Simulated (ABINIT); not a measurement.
**BP (scaled on purpose to 0.92 of the tabulated volume): electron–phonon self-energy of the band edges in ABINIT**

Aim: the zero-point and thermal shift of the gap of BP (scaled on purpose to 0.92 of the tabulated volume) in non-adiabatic Allen–Heine–Cardona theory.

Calculated with ABINIT 10.8.3; DFT LDA, scalar-relativistic, plane waves, PseudoDojo norm-conserving pseudopotentials.

This is a report of a sequence of runs, with most program output left out.

**1. Starting point**

The structure is cubic, space group F-43m (No. 216). Conventional cell: a = 4.414 Å, b = 4.414 Å, c = 4.414 Å, α = 90.00°, β = 90.00°, γ = 90.00°. Nearest to B lie 4 P at 1.91 Å. P has 4 B at 1.91 Å nearest. Farther neighbours are not listed.

**2. Ground state**

The ground state, with its potential written out for the Sternheimer part of the self-energy.

Contents of gs.abi:

```
# ground state
tolvrs 1.0d-16
prtden 1
prtwf 1

# basis, mesh and filling
ecut 38.0
ngkpt 8 8 8
nshiftk 1
shiftk 0.0 0.0 0.0
istwfk *1
occopt 1
nband 4
nstep 100
diemac 9.0
prtebands 0
prtgsr 0

# cell and atoms
acell 3*1.0 Angstrom
rprim 
    -2.206804047 0.0 2.206804047
    0.0 2.206804047 2.206804047
    -2.206804047 2.206804047 0.0
ntypat 2
znucl 5 15
natom 2
typat 1 2
xred 
    0.0 0.0 0.0
    0.25 0.25 0.25
pp_dirpath "./pseudo"
pseudos "B.upf, P.upf"

prtpot 1
```

Run with:

```
> OMP_NUM_THREADS=1 mpirun -n 4 abinit gs.abi > gs.log
```

Wall time 4 s (4 MPI ranks of Arm Neoverse V1, shared host); peak memory 0.07 GiB.

Numbers from this step:

| Property | Result |
| --- | --- |
| free energy | -270.6112 eV |
| volume per atom | 10.75 Å³ |
| pressure | 9.472 GPa |

The run ends at a pressure of 9.47 GPa.

**3. Phonons and first-order potentials**

Phonons and first-order potentials on the 4×4×4 mesh, with the field response for the long-range dipole terms.

Contents of dfpt.abi:

```
ndtset 9

# common to the responses
getwfk_filepath "gso_WFK"
nqpt 1
kptopt 3
rfphon 1
rfatpol 1 2
rfdir 1 1 1
tolvrs 1.0d-08
prtpot 1
prtwf 0
prepgkk 0

# d/dk
qpt1 0.0 0.0 0.0
kptopt1 2
rfphon1 0
rfelfd1 2
iscf1 -3
tolvrs1 0.0
tolwfr1 1.0d-18
prtwf1 1
prtpot1 0

# zone centre: displacements and field
qpt2 0.0 0.0 0.0
kptopt2 2
rfelfd2 3
getddk2 1

# the other wavevectors
qpt3 0.25 0.0 0.0
qpt4 0.5 0.0 0.0
qpt5 0.25 0.25 0.0
qpt6 0.5 0.25 0.0
qpt7 -0.25 0.25 0.0
qpt8 0.5 0.5 0.0
qpt9 -0.25 0.5 0.25
getwfq_filepath3 "gso_WFK"
getwfq_filepath4 "gso_WFK"
getwfq_filepath5 "gso_WFK"
getwfq_filepath6 "gso_WFK"
getwfq_filepath7 "gso_WFK"
getwfq_filepath8 "gso_WFK"
getwfq_filepath9 "gso_WFK"

# basis, mesh and filling
ecut 38.0
ngkpt 8 8 8
nshiftk 1
shiftk 0.0 0.0 0.0
istwfk *1
occopt 1
nband 4
nstep 100
diemac 9.0
prtebands 0
prtgsr 0

# cell and atoms
acell 3*1.0 Angstrom
rprim 
    -2.206804047 0.0 2.206804047
    0.0 2.206804047 2.206804047
    -2.206804047 2.206804047 0.0
ntypat 2
znucl 5 15
natom 2
typat 1 2
xred 
    0.0 0.0 0.0
    0.25 0.25 0.25
pp_dirpath "./pseudo"
pseudos "B.upf, P.upf"
```

Run with:

```
> OMP_NUM_THREADS=1 mpirun -n 4 abinit dfpt.abi > dfpt.log
```

Run time: 13 min. Hardware: 4 MPI ranks; peak memory 0.13 GiB; 52 min of CPU time.

ε∞:

```
9.45 0.00 0.00
0.00 9.45 0.00
0.00 0.00 9.45
```

The ε∞ is isotropic, 9.45.

**4. Bands for the sum, k-mesh 4×4×4**

The sum over wavevectors needs wavefunctions at k + q, with a few empty bands.

Contents of nscf4_14.abi:

```
# bands on the mesh of the sum
iscf -2
getden_filepath "gso_DEN"
tolwfr 1.0d-16
nbdbuf 4
prtwf 1

# basis, mesh and filling
ecut 38.0
ngkpt 4 4 4
nshiftk 1
shiftk 0.0 0.0 0.0
istwfk *1
occopt 1
nband 18
nstep 100
diemac 9.0
prtebands 0
prtgsr 0

# cell and atoms
acell 3*1.0 Angstrom
rprim 
    -2.206804047 0.0 2.206804047
    0.0 2.206804047 2.206804047
    -2.206804047 2.206804047 0.0
ntypat 2
znucl 5 15
natom 2
typat 1 2
xred 
    0.0 0.0 0.0
    0.25 0.25 0.25
pp_dirpath "./pseudo"
pseudos "B.upf, P.upf"
```

Run with:

```
> OMP_NUM_THREADS=1 mpirun -n 4 abinit nscf4_14.abi > nscf4_14.log
```

It took 3.4 s on 4 MPI ranks; peak memory 0.07 GiB.

This step gave:

* gap on the mesh of this run: 1.166 eV

**5. The electron–phonon self-energy, k-mesh 4×4×4, fine mesh 4×4×4**

The Fan–Migdal and Debye–Waller terms at the band edges. High empty bands enter by the Sternheimer equation, and the divergence of polar coupling at the zone centre is integrated analytically.

Contents of eph_q4.abi:

```
# electron-phonon self-energy
optdriver 7
eph_task 4
getddb_filepath "merged_DDB"
getdvdb_filepath "merged_DVDB"
getwfk_filepath "nscf4_14o_WFK"
getpot_filepath "gso_POT"
ddb_ngqpt 4 4 4
eph_ngqpt_fine 4 4 4
eph_stern 1
eph_intmeth 1
zcut 0.01 eV
tmesh 0.0 100.0 9
gw_qprange 0
symsigma 1
eph_frohl_ntheta 12
nfreqsp 241
freqspmax 2.4 eV
prtphdos 0
mixprec 1
boxcutmin 1.1
tolwfr 1.0d-14

# basis, mesh and filling
ecut 38.0
ngkpt 4 4 4
nshiftk 1
shiftk 0.0 0.0 0.0
istwfk *1
occopt 1
nband 14
nstep 100
diemac 9.0
prtebands 0
prtgsr 0

# cell and atoms
acell 3*1.0 Angstrom
rprim 
    -2.206804047 0.0 2.206804047
    0.0 2.206804047 2.206804047
    -2.206804047 2.206804047 0.0
ntypat 2
znucl 5 15
natom 2
typat 1 2
xred 
    0.0 0.0 0.0
    0.25 0.25 0.25
pp_dirpath "./pseudo"
pseudos "B.upf, P.upf"
```

Contents of mrgddb.in:

```
merged_DDB
merged
8
dfpto_DS2_DDB
dfpto_DS3_DDB
dfpto_DS4_DDB
dfpto_DS5_DDB
dfpto_DS6_DDB
dfpto_DS7_DDB
dfpto_DS8_DDB
dfpto_DS9_DDB
```

Contents of mrgdv.in:

```
merged_DVDB
merged
28
dfpto_DS2_POT1
dfpto_DS2_POT4
dfpto_DS3_POT1
dfpto_DS3_POT2
dfpto_DS3_POT4
dfpto_DS3_POT5
dfpto_DS4_POT1
dfpto_DS4_POT2
dfpto_DS4_POT4
dfpto_DS4_POT5
dfpto_DS5_POT1
dfpto_DS5_POT4
dfpto_DS6_POT1
dfpto_DS6_POT2
dfpto_DS6_POT3
dfpto_DS6_POT4
dfpto_DS6_POT5
dfpto_DS6_POT6
dfpto_DS7_POT1
dfpto_DS7_POT3
dfpto_DS7_POT4
dfpto_DS7_POT6
dfpto_DS8_POT1
dfpto_DS8_POT4
dfpto_DS9_POT1
dfpto_DS9_POT2
dfpto_DS9_POT4
dfpto_DS9_POT5
```

Run with:

```
> OMP_NUM_THREADS=1 mpirun -n 4 abinit eph_q4.abi > eph_q4.log
```

The job ended after 4.8 s (4 MPI ranks; peak memory 0.08 GiB; 19 s of CPU time).

Bands 1 to 4 are filled. Self energy, by row:

```
T (K)   k1   k2  k3  band  E_KS (eV)  E_QP (eV)  E_QP - E_KS (eV)  Re Sigma(E_KS) (eV)  Im Sigma(E_KS) (eV)      Z  Fan-Migdal (eV)  Debye-Waller (eV)
    0    0    0   0     2      8.261      8.298             0.037                0.054                    0  0.681           -0.729              0.782
    0    0    0   0     3      8.261      8.298             0.037                0.054                    0  0.681           -0.729              0.782
    0    0    0   0     4      8.261      8.298             0.037                0.054                    0  0.681           -0.729              0.782
    0    0    0   0     5      11.79      11.75            -0.039                -0.05               -0.001  0.779            -0.44               0.39
    0    0    0   0     6      11.79      11.75            -0.039                -0.05               -0.001  0.779            -0.44               0.39
    0    0    0   0     7      11.79      11.75            -0.039                -0.05               -0.001  0.779            -0.44               0.39
  300    0    0   0     2      8.261        8.3             0.039                0.058               -0.001  0.669           -0.992               1.05
  300    0    0   0     3      8.261        8.3             0.039                0.058               -0.001  0.669           -0.992               1.05
  300    0    0   0     4      8.261        8.3             0.039                0.058               -0.001  0.669           -0.992               1.05
  300    0    0   0     5      11.79      11.75             -0.04               -0.052               -0.001  0.764             -0.6              0.548
  300    0    0   0     6      11.79      11.75             -0.04               -0.052               -0.001  0.764             -0.6              0.548
  300    0    0   0     7      11.79      11.75             -0.04               -0.052               -0.001  0.764             -0.6              0.548
  600    0    0   0     2      8.261      8.309             0.048                0.078               -0.001  0.612           -1.569              1.647
  600    0    0   0     3      8.261      8.309             0.048                0.078               -0.001  0.612           -1.569              1.647
  600    0    0   0     4      8.261      8.309             0.048                0.078               -0.001  0.612           -1.569              1.647
  600    0    0   0     5      11.79      11.74            -0.048               -0.068               -0.002  0.704           -0.955              0.887
  600    0    0   0     6      11.79      11.74            -0.048               -0.068               -0.002  0.704           -0.955              0.887
  600    0    0   0     7      11.79      11.74            -0.048               -0.068               -0.002  0.704           -0.955              0.887
    0  0.5  0.5   0     3      3.858      3.873             0.015                0.017               -0.001  0.868           -0.468              0.485
    0  0.5  0.5   0     4      3.858      3.873             0.015                0.017               -0.001  0.868           -0.468              0.485
    0  0.5  0.5   0     5      9.427      9.382            -0.045               -0.058               -0.003  0.773           -0.146              0.088
  300  0.5  0.5   0     3      3.858      3.882             0.024                0.028               -0.002  0.852           -0.627              0.655
  300  0.5  0.5   0     4      3.858      3.882             0.024                0.028               -0.002  0.852           -0.627              0.655
  300  0.5  0.5   0     5      9.427      9.381            -0.046               -0.062               -0.004  0.745           -0.195              0.133
  600  0.5  0.5   0     3      3.858      3.897             0.039                0.049               -0.002  0.801           -0.983              1.031
  600  0.5  0.5   0     4      3.858      3.897             0.039                0.049               -0.002  0.801           -0.983              1.031
  600  0.5  0.5   0     5      9.427      9.375            -0.052               -0.079               -0.005  0.659           -0.304              0.226
```

Non-adiabatic Allen-Heine-Cardona theory, fixed cell. Shift of the fundamental gap, on the mass shell against temperature:

```
temperature (K)  shift of the fundamental gap, on the mass shell (meV)
              0                                                   -112
            100                                                   -112
            200                                                   -114
            300                                                   -120
            400                                                   -131
            500                                                   -142
            600                                                   -157
            700                                                   -171
            800                                                   -187
```

**6. Self-energy, k-mesh 8×8×8, fine mesh 8×8×8**

A denser mesh for the sum, with the potentials interpolated from the coarse one.

eph_q8.abi, as its differences from eph_q4.abi of step 5:

```diff
@@ -5,6 +5,6 @@
 getdvdb_filepath "merged_DVDB"
-getwfk_filepath "nscf4_14o_WFK"
+getwfk_filepath "nscf8_14o_WFK"
 getpot_filepath "gso_POT"
 ddb_ngqpt 4 4 4
-eph_ngqpt_fine 4 4 4
+eph_ngqpt_fine 8 8 8
 eph_stern 1
@@ -25,3 +25,3 @@
 ecut 38.0
-ngkpt 4 4 4
+ngkpt 8 8 8
 nshiftk 1
```

Run with:

```
> OMP_NUM_THREADS=1 mpirun -n 4 abinit eph_q8.abi > eph_q8.log
```

Elapsed: 13 s, on 4 MPI ranks; peak memory 0.09 GiB.

Bands 1 to 4 are filled; E_QP and Z are left blank where the level sits near a pole and the linearised equation fails. Self energy, by row:

```
T (K)     k1     k2  k3  band  E_KS (eV)  E_QP (eV)  E_QP - E_KS (eV)  Re Sigma(E_KS) (eV)  Im Sigma(E_KS) (eV)      Z  Fan-Migdal (eV)  Debye-Waller (eV)
    0      0      0   0     2      8.261      8.313             0.052                0.057               -0.001  0.901           -0.739              0.796
    0      0      0   0     3      8.261      8.313             0.052                0.057               -0.001  0.901           -0.739              0.796
    0      0      0   0     4      8.261      8.313             0.052                0.057               -0.001  0.901           -0.739              0.796
    0      0      0   0     5      11.79          -                 -               -0.131               -0.029      -           -0.529              0.398
    0      0      0   0     6      11.79          -                 -               -0.131               -0.029      -           -0.529              0.398
    0      0      0   0     7      11.79          -                 -               -0.131               -0.029      -           -0.529              0.398
  300      0      0   0     2      8.261       8.32             0.059                0.066               -0.001  0.888           -1.036              1.102
  300      0      0   0     3      8.261       8.32             0.059                0.066               -0.001  0.888           -1.036              1.102
  300      0      0   0     4      8.261       8.32             0.059                0.066               -0.001  0.888           -1.036              1.102
  300      0      0   0     5      11.79      11.67            -0.118               -0.128               -0.062  0.924           -0.706              0.578
  300      0      0   0     6      11.79      11.67            -0.118               -0.128               -0.062  0.924           -0.706              0.578
  300      0      0   0     7      11.79      11.67            -0.118               -0.128               -0.062  0.924           -0.706              0.578
  600      0      0   0     2      8.261       8.34             0.079                0.093               -0.001  0.849           -1.655              1.748
  600      0      0   0     3      8.261       8.34             0.079                0.093               -0.001  0.849           -1.655              1.748
  600      0      0   0     4      8.261       8.34             0.079                0.093               -0.001  0.849           -1.655              1.748
  600      0      0   0     5      11.79          -                 -               -0.128               -0.128      -           -1.072              0.944
  600      0      0   0     6      11.79          -                 -               -0.128               -0.128      -           -1.072              0.944
  600      0      0   0     7      11.79          -                 -               -0.128               -0.128      -           -1.072              0.944
    0  0.375  0.375   0     3      4.234          -                 -                0.031                -0.13      -           -0.474              0.506
    0  0.375  0.375   0     4      4.234          -                 -                0.031                -0.13      -           -0.474              0.506
    0  0.375  0.375   0     5      9.408      9.364            -0.044               -0.049               -0.001    0.9           -0.257              0.208
  300  0.375  0.375   0     3      4.234          -                 -                0.038               -0.149      -           -0.667              0.705
  300  0.375  0.375   0     4      4.234          -                 -                0.038               -0.149      -           -0.667              0.705
  300  0.375  0.375   0     5      9.408      9.359            -0.049               -0.054               -0.003   0.92           -0.358              0.305
  600  0.375  0.375   0     3      4.234          -                 -                0.048               -0.208      -           -1.075              1.123
  600  0.375  0.375   0     4      4.234          -                 -                0.048               -0.208      -           -1.075              1.123
  600  0.375  0.375   0     5      9.408      9.343            -0.065                -0.07               -0.006  0.929           -0.571              0.501
```

Non-adiabatic Allen-Heine-Cardona theory, fixed cell. Shift of the fundamental gap, on the mass shell against temperature:

```
temperature (K)  shift of the fundamental gap, on the mass shell (meV)
              0                                                   -106
            100                                                   -108
            200                                                   -112
            300                                                   -120
            400                                                   -132
            500                                                   -147
            600                                                   -163
            700                                                   -181
            800                                                   -199
```

On the mass shell the zero-point shift moves by +6 meV from the mesh before. The band edge has moved to another point of the mesh, so part of the change comes from another state.

(Continued in part 2 of 3.)

[Launcher and loader lines and one remark on files are left out of these logs.]

[Logs are printed without paths, hosts, clocks, repeated set-up lines and the standing remarks that a program may print on its own settings, such as how far it seeks lower states.]

[Hosts, paths, dates, database ids (printed as entryN), source tags and the programs' standing remarks are cut or masked in the printed files.]
